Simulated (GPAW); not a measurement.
## HfSi2: what the settings do to the optical spectrum

How far do the settings move the optical read-outs of HfSi2?

Main program and level: GPAW 26.7.0; DFT, PBE, plane-wave PAW (GPAW data sets), scalar-relativistic, RPA, optical limit.

### 1. Set-up

The structure is orthorhombic, space group Cmcm (No. 63). The conventional cell has a = 3.672 Å, b = 14.570 Å, c = 3.641 Å, α = 90.00°, β = 90.00°, γ = 90.00°. Nearest to Hf lie 10 Si at 2.67 to 3.02 Å. Nearest to Si lie 4 Si at 2.59 Å and 4 Hf at 2.78 to 2.79 Å. Nearest to Si lie 2 Si at 2.50 Å and 6 Hf at 2.67 to 3.02 Å. Farther neighbours are not listed.

Coordinates:

```
Hf Si
1.0
     1.83600   -7.28500    0.00000
     1.83600    7.28500    0.00000
     0.00000    0.00000    3.64100
Hf Si
2 4
Direct
  0.10600 0.89400 0.25000
  0.89400 0.10600 0.75000
  0.75000 0.25000 0.25000
  0.25000 0.75000 0.75000
  0.44100 0.55900 0.25000
  0.55900 0.44100 0.75000
```

### 2. Ground state

First the ground state: is it a metal or has it a gap?

This step: DFT, PBE, plane-wave PAW (GPAW data sets), scalar-relativistic, ground state (GPAW 26.7.0).

Contents of gs.py:

```python
from ase import Atoms
from ase.dft.bandgap import bandgap
from gpaw import GPAW, PW, FermiDirac

atoms = Atoms(['Hf', 'Hf', 'Si', 'Si', 'Si', 'Si'],
              cell=[[1.836000000000, -7.285000000000, 0.000000000000],
                    [1.836000000000, 7.285000000000, 0.000000000000],
                    [0.000000000000, 0.000000000000, 3.641000000000]],
              scaled_positions=[[0.106000000000, 0.894000000000, 0.250000000000],
                                [0.894000000000, 0.106000000000, 0.750000000000],
                                [0.750000000000, 0.250000000000, 0.250000000000],
                                [0.250000000000, 0.750000000000, 0.750000000000],
                                [0.441000000000, 0.559000000000, 0.250000000000],
                                [0.559000000000, 0.441000000000, 0.750000000000]],
              pbc=[True, True, True])
atoms.calc = GPAW(mode=PW(450), xc='PBE', kpts={'size': (6, 6, 6), 'gamma': True},
                  occupations=FermiDirac(0.05), maxiter=150, txt='gs.txt')
print('energy (eV)', atoms.get_potential_energy())
print('Fermi level (eV)', atoms.calc.get_fermi_level())
print('valence electrons', atoms.calc.get_number_of_electrons())
print('gap (eV)', bandgap(atoms.calc, output=None)[0])
print('direct gap (eV)', bandgap(atoms.calc, direct=True, output=None)[0])
atoms.calc.write('gs.gpw')
```

Run with:

```bash
$ OMP_NUM_THREADS=1 python gs.py
```

Numbers of over 12 decimals in the logs are rounded to 6 here.

What it wrote:

```text
__  _  _
 | _ |_)|_||  |
 |__||  | ||/\| - 26.7.0

Versions:
  Python: 3.12.14
  ASE:    3.29.0
  Numpy:  2.5.5
  Scipy:  1.18.1
  Libxc:  7.0.0

Input parameters:
  mode=PW(ecut=450.000000),
  kpts=MonkhorstPack(size=(6, 6, 6), gamma=True),
  maxiter=150,
  occupations=Occupations(name='fermi-dirac', width=0.05, fixmagmom=False),
  xc=XC(name='PBE')

Diagonalizing LCAO Hamiltonian
Converting LCAO to pw mode

[...]
|          0 |       -51.489 |     2.000 |
|        ... |               |           |
|         11 |         6.531 |     2.000 |
|         12 |         7.106 |     2.000 |
[...]
|         26 |        12.746 |     0.000 |
|         27 |        12.883 |     0.000 |

No gap
No difference between direct/indirect transitions

--- standard output ---
energy (eV) -39.924946
Fermi level (eV) 10.367322
valence electrons 40.0
gap (eV) 0.0
direct gap (eV) 0.0
[key lines of the parts left out:]
Converged in 10 steps
Free energy:     -39.931272
dipole moment: (-0.000040, 0.000000, -0.000040)  # |e|*Ang
```

Run time: 2.2 min. Hardware: 1 thread of Arm Neoverse V1, shared host; peak memory 0.27 GiB.

Read-outs, printed or worked out from the files:

```
energy       : -39.92 eV
Fermi energy : 10.37 eV
electrons    : 40
```

There are states at the Fermi level within the smearing, so the occupations stay smeared and the carriers get a Drude term.

### 3. Bands for the response

The response needs many more empty bands than the density does.

This step: DFT, PBE, plane-wave PAW (GPAW data sets), scalar-relativistic, bands at fixed density (GPAW 26.7.0).

Contents of nscf.py:

```python
from ase.dft.bandgap import bandgap
from gpaw import GPAW, FermiDirac

calc = GPAW('gs.gpw').fixed_density(kpts={'size': (10, 10, 10), 'gamma': True}, nbands=59, convergence={'bands': 53},
                                    occupations=FermiDirac(0.05), txt='nscf.txt')
print('gap (eV)', bandgap(calc, output=None)[0])
print('direct gap (eV)', bandgap(calc, direct=True, output=None)[0])
print('top band over the Fermi level (eV)', min(calc.get_eigenvalues(kpt=k)[52] for k in range(len(calc.get_ibz_k_points()))) - calc.get_fermi_level())
calc.write('full.gpw', mode='all')
```

Run with:

```bash
$ OMP_NUM_THREADS=1 python nscf.py
```

What it wrote:

```text
Diagonalizing LCAO Hamiltonian
Converting LCAO to pw mode
convergence criteria:
- Maximum integral of absolute [eigenst]ate change: 4e-08 eV^2 / valence electron
maximum number of iterations: 150

SCF iterations
|iter     |      energy | eigst |  dens |
|iter:   1||             | +2.70 |       |
|iter:   2||             | +1.69 |       |
|iter:   3||             | +0.75 |       |
[...]
|iter:  11||             | -6.08 |       |
|iter:  12||             | -6.84 |       |
|iter:  13||             | -7.45c|       |
SCF steps: 13
  __  _  _
 | _ |_)|_||  |
 |__||  | ||/\| - 26.7.0

Versions:
  Python: 3.12.14
  ASE:    3.29.0
  Numpy:  2.5.5
  Scipy:  1.18.1
  Libxc:  7.0.0

Input parameters:
  mode=PW(ecut=450.000000),
  convergence={'bands': 53},
  gpts=array([40, 40, 18]),
  kpts=MonkhorstPack(size=(10, 10, 10), gamma=True),
  maxiter=150,
  nbands=59,
  occupations=Occupations(name='fermi-dirac', width=0.05, fixmagmom=False),
  parallel={},
  xc=XC(name='PBE')

--- standard output ---
gap (eV) 0.0
direct gap (eV) 0.0
top band over the Fermi level (eV) 16.473568
```

The job ended after 23 min (1 thread; peak memory 0.93 GiB).

### 4. Dielectric function, RPA

Local fields let the induced charge screen the field inside the cell, which as a rule lowers ε, most along directions where the density is uneven.

This step: DFT, PBE, plane-wave PAW (GPAW data sets), scalar-relativistic, RPA, optical limit (GPAW 26.7.0).

Contents of df.py:

```python
from gpaw.response.df import DielectricFunction

df = DielectricFunction('full.gpw', frequencies={'type': 'nonlinear', 'domega0': 0.03, 'omega2': 8},
                        ecut=50,
                        eta=0.2,
                        nbands=53,
                        rate=0.1,
                        txt='df.txt')
for direction in ['x', 'y', 'z']:
    df.get_dielectric_function(xc='RPA', direction=direction, filename=f'df_{direction}.csv')
```

Run with:

```bash
$ OMP_NUM_THREADS=1 python df.py
```

What it wrote:

```text
Using integrator: PointIntegrator
NonLinearFrequencyDescriptor(from 0.000 to 81.130 eV, 521 points)
Nonperiodic BCs:  [False False False]
Using integrator: PointIntegrator
NonLinearFrequencyDescriptor(from 0.000 to 81.130 eV, 521 points)
Nonperiodic BCs:  [False False False]
Using integrator: PointIntegrator

Calculating chi0 body with:
    Ground state adapter containing:
    Number of spins: 1
    Number of kpoints: 1000
    Number of irreducible kpoints: 282
    Number of completely occupied states: 18
    Number of partially occupied states: 22

[...]
Integral kind: spectral function wings

Calculating drude chi0 with:
    Number of frequency points:521
    Plasma frequency decay rate: 0.1 eV

    Ground state adapter containing:
    Number of spins: 1
    Number of kpoints: 1000
    Number of irreducible kpoints: 282
    Number of completely occupied states: 18
    Number of partially occupied states: 22

Symmetries of q_c:
    Direct symmetries (Uq -> q): 4
    Indirect symmetries (TUq -> q): 0
In total 4 allowed symmetries.

282 groups of equivalent kpoints. 71.8% reduction.

Integral kind: intraband
Plasma frequency:
[[3.75+0.j 0.  +0.j 0.  +0.j]
 [0.  +0.j 2.97+0.j 0.  +0.j]
 [0.  +0.j 0.  +0.j 4.67+0.j]]
```

Elapsed: 5.9 min, on 1 thread; peak memory 0.45 GiB.

Sum at mesh points, not converged in k. Im ε against photon energy; read off at these points:

```csv
photon energy (eV),E ∥ x,E ∥ y,E ∥ z
0.50,67.6,24.7,46.9
1.00,35.6,23.6,22.8
1.50,21.2,22.0,20.9
1.84,24.7,20.9,20.1
2.00,23.6,23.0,19.6
2.43,20.2,28.5,20.7
2.50,19.4,27.9,21.2
3.00,16.5,24.0,19.8
3.50,18.7,19.4,21.3
3.59,19.1,18.3,20.6
4.00,17.6,15.2,20.1
4.50,15.4,13.6,17.9
5.00,14.3,13.1,15.7
5.50,11.1,10.7,11.0
6.00,9.25,9.27,9.28
6.50,7.73,8.15,7.93
7.00,5.87,7.31,6.08
7.50,4.90,5.60,4.85
8.00,3.91,4.49,3.75
8.50,3.13,3.46,2.98
9.00,2.71,2.57,2.47
9.50,2.37,2.09,1.91
10.00,1.85,1.72,1.54
10.50,1.58,1.40,1.31
11.00,1.33,1.22,1.12
11.50,1.05,1.05,0.946
12.00,0.883,0.888,0.778
12.50,0.732,0.757,0.664
13.00,0.674,0.630,0.613
13.50,0.587,0.487,0.496
14.00,0.485,0.428,0.394
14.50,0.403,0.382,0.333
```

The Im ε (E ∥ x) has a distinct peak at 1.84 eV. 

### 5. Broadening, 0.02 eV

The broadening is typed; it stands in for lifetimes and for the finite mesh, and it sets peak heights.

Contents of df.py:

```python
from gpaw.response.df import DielectricFunction

df = DielectricFunction('full.gpw', frequencies={'type': 'nonlinear', 'domega0': 0.03, 'omega2': 8},
                        ecut=50,
                        eta=0.02,
                        nbands=53,
                        rate=0.1,
                        txt='df.txt')
for direction in ['x']:
    df.get_dielectric_function(xc='RPA', direction=direction, filename=f'df_{direction}.csv')
```

Run with:

```bash
$ OMP_NUM_THREADS=1 python df.py
```

What it wrote:

```text
Using integrator: PointIntegrator
NonLinearFrequencyDescriptor(from 0.000 to 81.130 eV, 521 points)
Nonperiodic BCs:  [False False False]
Using integrator: PointIntegrator
NonLinearFrequencyDescriptor(from 0.000 to 81.130 eV, 521 points)
Nonperiodic BCs:  [False False False]
Using integrator: PointIntegrator

Calculating chi0 body with:
    Ground state adapter containing:
    Number of spins: 1
    Number of kpoints: 1000
    Number of irreducible kpoints: 282
    Number of completely occupied states: 18
    Number of partially occupied states: 22

[...]
Integral kind: spectral function wings

Calculating drude chi0 with:
    Number of frequency points:521
    Plasma frequency decay rate: 0.1 eV

    Ground state adapter containing:
    Number of spins: 1
    Number of kpoints: 1000
    Number of irreducible kpoints: 282
    Number of completely occupied states: 18
    Number of partially occupied states: 22

Symmetries of q_c:
    Direct symmetries (Uq -> q): 4
    Indirect symmetries (TUq -> q): 0
In total 4 allowed symmetries.

282 groups of equivalent kpoints. 71.8% reduction.

Integral kind: intraband
Plasma frequency:
[[3.75+0.j 0.  +0.j 0.  +0.j]
 [0.  +0.j 2.97+0.j 0.  +0.j]
 [0.  +0.j 0.  +0.j 4.67+0.j]]
```

Wall time 6.1 min (1 thread); peak memory 0.45 GiB.

The Im ε has structure finer than the step of the table below, so its rows give means over 0.5 eV, whole bins alone (the curve runs from 0.305 to 15.0 eV). Peaks (eV: height): base run 1.84: 24.7; broadening, 0.02 eV 0.68: 151, 0.91: 58.9, 1.80: 35.6.

The runs together. Im ε against photon energy; means over each step:

```csv
photon energy (eV),base run,"broadening, 0.02 eV"
1.0,36.5,36.8
1.5,22.2,19.1
2.0,23.2,26.3
2.5,19.1,19.8
3.0,16.5,16.0
3.5,18.3,20.1
4.0,17.4,18.5
4.5,15.5,15.6
5.0,14.1,15.3
5.5,11.2,11.2
6.0,9.41,9.35
6.5,7.74,8.01
7.0,5.92,5.57
7.5,4.93,4.85
8.0,3.93,3.76
8.5,3.15,2.92
9.0,2.71,2.56
9.5,2.35,2.33
10.0,1.86,1.69
10.5,1.57,1.48
11.0,1.32,1.23
11.5,1.06,0.935
12.0,0.887,0.815
12.5,0.741,0.638
13.0,0.670,0.620
13.5,0.590,0.541
14.0,0.487,0.427
14.5,0.401,0.357
```

### 6. Another setting tried

In this try the input is made faulty on purpose, to show what that does.

df.py, as its differences from that of step 5:

```diff
@@ -4,4 +4,4 @@
                         ecut=50,
-                        eta=0.02,
-                        nbands=53,
+                        eta=0.2,
+                        nbands=21,
                         rate=0.1,
```

Run with:

```bash
$ OMP_NUM_THREADS=1 python df.py
```

What it wrote:

```text
Using integrator: PointIntegrator
NonLinearFrequencyDescriptor(from 0.000 to 63.696 eV, 495 points)
Nonperiodic BCs:  [False False False]
Using integrator: PointIntegrator
NonLinearFrequencyDescriptor(from 0.000 to 63.696 eV, 495 points)
Nonperiodic BCs:  [False False False]
Using integrator: PointIntegrator

Calculating chi0 body with:
    Ground state adapter containing:
    Number of spins: 1
    Number of kpoints: 1000
    Number of irreducible kpoints: 282
    Number of completely occupied states: 18
    Number of partially occupied states: 22

    Linear response parametrization:
    q_c: [0.0, 0.0, 0.0]
    Number of frequency points: 495
    Planewave cutoff: 50.0
    Number of bands: 21
    Number of planewaves: 75
    Broadening (eta): 0.2

Integrating chi0 body.

Symmetries of q_c:
    Direct symmetries (Uq -> q): 4
    Indirect symmetries (TUq -> q): 0
In total 4 allowed symmetries.

282 groups of equivalent kpoints. 71.8% reduction.

Integral kind: spectral function

Calculating chi0 optical extensions with:
    Ground state adapter containing:
    Number of spins: 1
    Number of kpoints: 1000
    Number of irreducible kpoints: 282
    Number of completely occupied states: 18
    Number of partially occupied states: 22

    Linear response parametrization:
    Number of frequency points: 495
    Planewave cutoff: 50.0
    Number of bands: 21
    Number of planewaves: 75
    Broadening (eta): 0.2
Integrating chi0 head and wings.

Symmetries of q_c:
    Direct symmetries (Uq -> q): 4
    Indirect symmetries (TUq -> q): 0
In total 4 allowed symmetries.

282 groups of equivalent kpoints. 71.8% reduction.

Integral kind: spectral function wings

Calculating drude chi0 with:
    Number of frequency points:495
    Plasma frequency decay rate: 0.1 eV

    Ground state adapter containing:
    Number of spins: 1
    Number of kpoints: 1000
    Number of irreducible kpoints: 282
    Number of completely occupied states: 18
    Number of partially occupied states: 22

Symmetries of q_c:
    Direct symmetries (Uq -> q): 4
    Indirect symmetries (TUq -> q): 0
In total 4 allowed symmetries.

282 groups of equivalent kpoints. 71.8% reduction.

Integral kind: intraband
Plasma frequency:
[[3.75+0.j 0.  +0.j 0.  +0.j]
 [0.  +0.j 2.97+0.j 0.  +0.j]
 [0.  +0.j 0.  +0.j 4.67+0.j]]
```

Elapsed: 84 s, on 1 thread; peak memory 0.43 GiB.

The run finished. A setting was moved off its sound value on purpose, so it serves as a test and not as the result.

The fault put into the input: too few bands in the response.

The cure is to go back to the base run's input.

The runs together. Table of Im ε by photon energy; read off at these points:

```csv
photon energy (eV),sound run,this run
0.50,67.6,52.0
1.00,35.6,19.4
1.50,21.2,10.4
1.84,24.7,11.9
2.00,23.6,12.0
2.50,19.4,9.21
3.00,16.5,6.59
3.50,18.7,6.33
3.59,19.1,5.85
4.00,17.6,3.13
4.50,15.4,1.71
5.00,14.3,1.26
5.50,11.1,0.694
6.00,9.25,0.389
6.50,7.73,0.199
7.00,5.87,0.145
7.50,4.90,0.115
8.00,3.91,0.104
8.50,3.13,0.0902
9.00,2.71,0.0661
9.50,2.37,0.0506
10.00,1.85,0.0518
10.50,1.58,0.0558
11.00,1.33,0.0587
11.50,1.05,0.0361
12.00,0.883,0.0257
12.50,0.732,0.0190
13.00,0.674,0.0147
13.50,0.587,0.0121
14.00,0.485,0.0106
14.50,0.403,0.00936
```

### 7. Local-field cutoff, 15 eV

Local fields come from the short-wavelength part of the response; the cutoff sets how many plane waves describe it.

Contents of df.py:

```python
from gpaw.response.df import DielectricFunction

df = DielectricFunction('full.gpw', frequencies={'type': 'nonlinear', 'domega0': 0.03, 'omega2': 8},
                        ecut=15,
                        eta=0.2,
                        nbands=53,
                        rate=0.1,
                        txt='df.txt')
for direction in ['z']:
    df.get_dielectric_function(xc='RPA', direction=direction, filename=f'df_{direction}.csv')
```

Run with:

```bash
$ OMP_NUM_THREADS=1 python df.py
```

What it wrote:

```text
Using integrator: PointIntegrator
NonLinearFrequencyDescriptor(from 0.000 to 81.130 eV, 521 points)
Nonperiodic BCs:  [False False False]
Using integrator: PointIntegrator
NonLinearFrequencyDescriptor(from 0.000 to 81.130 eV, 521 points)
Nonperiodic BCs:  [False False False]
Using integrator: PointIntegrator

Calculating chi0 body with:
    Ground state adapter containing:
    Number of spins: 1
    Number of kpoints: 1000
    Number of irreducible kpoints: 282
    Number of completely occupied states: 18
    Number of partially occupied states: 22

[...]
Integral kind: spectral function wings

Calculating drude chi0 with:
    Number of frequency points:521
    Plasma frequency decay rate: 0.1 eV

    Ground state adapter containing:
    Number of spins: 1
    Number of kpoints: 1000
    Number of irreducible kpoints: 282
    Number of completely occupied states: 18
    Number of partially occupied states: 22

Symmetries of q_c:
    Direct symmetries (Uq -> q): 4
    Indirect symmetries (TUq -> q): 0
In total 4 allowed symmetries.

282 groups of equivalent kpoints. 71.8% reduction.

Integral kind: intraband
Plasma frequency:
[[3.75+0.j 0.  +0.j 0.  +0.j]
 [0.  +0.j 2.97+0.j 0.  +0.j]
 [0.  +0.j 0.  +0.j 4.67+0.j]]
```

Wall time 5.3 min (1 thread); peak memory 0.35 GiB.

The local-field cutoff is low, so local fields may not be converged.

The runs together. The Im ε by photon energy; read off at these points:

```csv
photon energy (eV),base run,"local-field cutoff, 15 eV"
0.50,46.9,46.9
1.00,22.8,22.9
1.50,20.9,21.0
2.00,19.6,19.6
2.50,21.2,21.4
3.00,19.8,20.0
3.30,22.3,22.3
3.50,21.3,21.3
4.00,20.1,20.2
4.50,17.9,17.9
5.00,15.7,15.6
5.50,11.0,11.1
6.00,9.28,9.33
6.50,7.93,7.87
7.00,6.08,5.94
7.50,4.85,4.75
8.00,3.75,3.68
8.50,2.98,2.94
9.00,2.47,2.44
9.50,1.91,1.89
10.00,1.54,1.52
10.50,1.31,1.29
11.00,1.12,1.12
11.50,0.946,0.946
12.00,0.778,0.777
12.50,0.664,0.670
13.00,0.613,0.623
13.50,0.496,0.502
14.00,0.394,0.392
14.50,0.333,0.324
```

### 8. What came out

The carriers' damping of 0.1 eV is typed, not computed; it shapes the response at the lowest energies. Spin-orbit coupling is left out although heavy atoms are present. In this version of GPAW the matrix elements of the optical limit are incomplete, which can lower ε − 1 by up to a tenth where first-row anions or d states rule, and shift it by more in d metals. GPAW's carrier term has the form −ωp²/(ω + i·rate)², which damps like twice the rate and fails at low energy, so the curves leave the lowest energies out. In the base run the sum runs over mesh points 0.18 Å⁻¹ apart with no interpolation, so peaks are partly noise of the mesh, and the Drude plasma energy, a sum over the Fermi surface, isn't converged.

[Machine, clock and banner lines and Python warnings are left out of the logs.]

[Logs are printed without paths, hosts, clocks, repeated set-up lines and the standing remarks that a program may print on its own settings, such as how far it seeks lower states.]

[Hosts, paths, dates, database ids (printed as entryN), source tags and the programs' standing remarks are cut or masked in the printed files.]
